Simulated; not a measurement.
# Te2Mo (P6_3/mmc): from the cell to its phonons, part 2 of 2

Task: relax Te2Mo (P6_3/mmc), then find its harmonic phonons.

DFT PBE, scalar-relativistic, plane waves, PAW; PAW set soft_1.

So far. Step 4 (Tight relaxation): The largest force component left is 0.051 meV/Å and the pressure is 0.000 GPa, within the tolerances set. The cell now holds 28.00 Å³/atom. Step 5 (Zone-centre response): Before it was imposed, the acoustic sum rule was missed by 1.5e-4 eV/Å² and the charge sum rule by 0.017 e. Small misses are needed for a sound result but don't prove that mesh and cutoff are converged. The relaxed cell has a = 3.557, c = 15.336 Å (conventional setting).

In doubt: the program warns that the response may not be converged on this k-mesh (step 5), which bears on the force constants and all frequencies.

**6. The dispersion (continued)**

Interpolated from a 3×3×1 q mesh, with the LO-TO term (at Γ the limit along the path; where Γ stands inside the path, tables give the limit on arrival). Phonon branches along the path, in cm⁻¹:

```csv
point,branch 1,branch 2,branch 3,branch 4,branch 15,branch 16,branch 17,branch 18
Γ,0,0,0,11,229,239,281,283
halfway,53,55,55,56,237,237,265,265
M,76,76,96,98,232,232,249,250
halfway,73,74,97,99,241,241,246,247
K,62,62,102,102,243,243,246,246
halfway,61,63,65,66,238,238,261,261
Γ,0,0,0,11,229,239,281,283
halfway,4,4,4,10,229,229,283,283
A,8,8,8,8,229,229,283,283
halfway,54,54,55,55,237,237,265,265
L,76,76,97,97,232,232,249,249
halfway,74,74,98,98,241,241,246,246
H,62,62,102,102,243,243,246,246
halfway,62,62,65,65,238,238,261,261
A,8,8,8,8,229,229,283,283
jump to L,76,76,97,97,232,232,249,249
halfway,76,76,96,98,232,232,249,250
M,76,76,96,98,232,232,249,250
jump to H,62,62,102,102,243,243,246,246
halfway,62,62,102,102,243,243,246,246
K,62,62,102,102,243,243,246,246
```

Tetrahedra on a 21×21×4 mesh, mean over bins of 5 cm-1. Interpolated from a 3×3×1 q mesh. Phonon density of states against wavenumber; read off at these points:

```csv
wavenumber (cm⁻¹),phonon density of states (1/cm⁻¹/cell)
2,2.6e-4
12,0.00876
18,0.0133
28,0.0188
32,0.0217
42,0.0287
48,0.0324
58,0.0434
62,0.0601
72,0.147
78,0.118
88,0.0546
92,0.0839
98,0.162
102,0.159
108,0.0271
118,0.0735
122,0.0844
132,0.0948
138,0.109
142,0.264
148,0.0984
152,0.227
162,0.0322
168,0.0144
178,0
182,0
192,0
198,0
208,0
212,0
222,0.0975
228,0.235
238,0.253
242,0.0967
252,0.0846
258,0.0521
268,0.0327
272,0.0274
282,0.00742
```

The partial phonon density of states has structure finer than the step of the table below, so its rows give means over 10 cm⁻¹, whole bins alone (the curve runs from -10 to 302 cm⁻¹). Peaks (cm⁻¹: height): Mo 74.3: 0.0474, 99.8: 0.0454, 227.3: 0.143, 237.1: 0.168; Te 74.3: 0.119, 99.8: 0.147, 143.0: 0.246, 152.8: 0.197, 237.1: 0.054.

Phonopy on the run's constants, 19x19x5 mesh, Gaussian sigma 2.2 cm-1. Interpolated from a 3×3×1 q mesh. Table of partial phonon density of states by wavenumber; means over each step; values in 1/cm⁻¹/cell:

```csv
wavenumber (cm⁻¹),Mo,Te
0,1.6e-4,4.3e-4
10,0.00172,0.00466
20,0.00390,0.0109
30,0.00480,0.0140
40,0.00705,0.0210
50,0.00818,0.0255
60,0.0143,0.0408
70,0.0324,0.0816
80,0.0209,0.0597
90,0.0163,0.0575
100,0.0347,0.115
110,0.00445,0.0309
120,1.5e-4,0.0770
130,2.9e-4,0.106
140,3.9e-4,0.162
150,7.0e-4,0.174
160,5.4e-4,0.0601
170,4.3e-5,0.00826
180,0,2.6e-6
190,0,0
200,0,0
210,0.00377,0.00275
220,0.0541,0.0300
230,0.111,0.0408
240,0.127,0.0359
250,0.0830,0.0199
260,0.0367,0.0101
270,0.0228,0.00729
280,0.0110,0.00392
290,3.1e-4,1.1e-4
```

Harmonic thermodynamic functions per atom, from the density of states. Interpolated from a 3×3×1 q mesh. Thermodynamic functions, by row:

```csv
T (K),F_vib (meV/atom),S (J/mol-atom/K),C_V (J/mol-atom/K)
0,28.32,0,0
50,27.5,4.751,8.506
100,22.75,13.54,16.8
200,1.08,27.32,22.25
300,-32.36,36.66,23.67
400,-74.09,43.56,24.21
500,-122.2,48.99,24.47
600,-175.3,53.47,24.61
700,-232.8,57.27,24.7
800,-293.9,60.57,24.75
900,-358.2,63.49,24.79
1000,-425.4,66.1,24.82
```

Harmonic mean-square displacement, third of the trace. Interpolated from a 3×3×1 q mesh. Mean square displacements, by row:

```csv
T (K),Te1 U_eq (Å²),Te2 U_eq (Å²),Te3 U_eq (Å²),Te4 U_eq (Å²),Mo5 U_eq (Å²),Mo6 U_eq (Å²)
0,0.00132,0.00132,0.00132,0.00132,0.00126,0.00126
100,0.00366,0.00366,0.00366,0.00366,0.00336,0.00336
300,0.01018,0.01018,0.01018,0.01018,0.00911,0.00911
600,0.02021,0.02021,0.02021,0.02021,0.01802,0.01802
```

Symmetry leaves 3 wavevectors to solve. The lowest mode among them, the acoustic zeros apart, lies at Γ and is real, 10.7 cm⁻¹.

**7. Summary of results**

- space group after relaxation (within 0.01 Å): P6_3/mmc
- volume per atom: 28.0 Å³
- gap on the k-mesh: 1.03 eV
- highest optical mode at the zone centre (no LO-TO term): 283 cm⁻¹
- top of the zone-centre spectrum with the field: 283 cm⁻¹
- lowest optical zone-centre mode: 10.7 cm⁻¹
- mean high-frequency dielectric constant: 14.3
- mean static dielectric constant: 15.4
- largest Born charge (third of the trace): -2.45 e
- lowest mode on the q mesh (acoustic modes at Γ apart): 10.7 cm⁻¹
- highest frequency on the path or at a solved wavevector: 283 cm⁻¹
- zero-point energy per atom: 28.3 meV
- heat capacity at 300 K: 23.7 J/(mol atoms K)
- vibrational entropy at 300 K: 36.7 J/(mol atoms K)
- Debye temperature (second moment): 311 K
- imaginary modes on the 3×3×1 q mesh: none

What this shows: The structure is a minimum as far as tested: no mode is imaginary at the 3 irreducible wavevectors of the 3×3×1 mesh, and the softest away from the acoustic zeros lies at 11 cm⁻¹. Without the field, the optical modes at Γ span 11 to 283 cm⁻¹. The highest mode in this list at Γ, 283.4 cm⁻¹, is mostly motion of Mo (73 % of the kinetic energy). The macroscopic field leaves the top of the zone-centre spectrum where it is. Lattice motion raises the mean dielectric constant from 14.33 to 15.45. The strongest infrared line is at 229 cm⁻¹. On the path and the mesh, the widest gap between branches runs from 168 to 215 cm⁻¹. With the field response the log warns that the k mesh is coarse for the force constants too, so the frequencies may not be converged. The program warns that the interpolation holds no quadrupole term, so branches close to Γ can be off in this crystal. An optical mode within 15 cm⁻¹ of zero is at the mercy of small errors in the force constants, and even its sign is uncertain. Spin-orbit coupling is left out, which can matter for the heavy elements here. These are harmonic frequencies at zero temperature: anharmonic shifts, linewidths and thermal expansion are left out.

Computed beside measured:

| quantity | measured | PBE, PAW; PAW set soft_1 |
| --- | --- | --- |
| lattice constant a (Å) | 3.52085 | 3.557 (+1.0 %) |
| lattice constant c (Å) | 13.9664 | 15.336 (+9.8 %) |
| band gap (least gap) (eV) | 0.96 | 1.03 (+0.07 eV) |

Measured values from arxiv:1705.00651 (2017) and arxiv:1407.1219 (2014).

How well it matches: The lattice constant a is off by +1.0 %: fair agreement. The lattice constant c is off by +9.8 %: a clear miss. The band gap is off by +0.07 eV. Spin-orbit coupling, left out here, can change the gap with such heavy elements. Zero-point and thermal motion shift the measured gap. The grades are ours: good and fair within 0.7 and 1.5 % for the lattice constant a and 0.8 and 2 % for the lattice constant c. For lattice constants the calculation has a static lattice, without zero-point motion or thermal expansion. As a rule both would widen the computed cell, so the excess over experiment is if anything larger than shown.

Measured cost of this study's runs, whether or not they are used above (PBE, Te2Mo, 6 atoms, k-mesh 9×9×2, cutoff 420 eV), all on 4 threads of Intel Xeon at 2.50GHz (Skylake/Cascade Lake), shared host:

| run | q-mesh | runs | wall time |
| --- | --- | --- | --- |
| cell relaxation | – | 3 | 22 to 92 s each |
| DFPT phonons | – | 1 | 6.4 min |
| DFPT phonons | 3×3×1 | 1 | 8.2 min |

[Logs are printed without paths, hosts, clocks, repeated set-up lines and the standing remarks that a program may print on its own settings, such as how far it seeks lower states.]

[Hosts, paths, dates, database ids (printed as entryN), source tags and the programs' standing remarks are cut or masked in the printed files.]
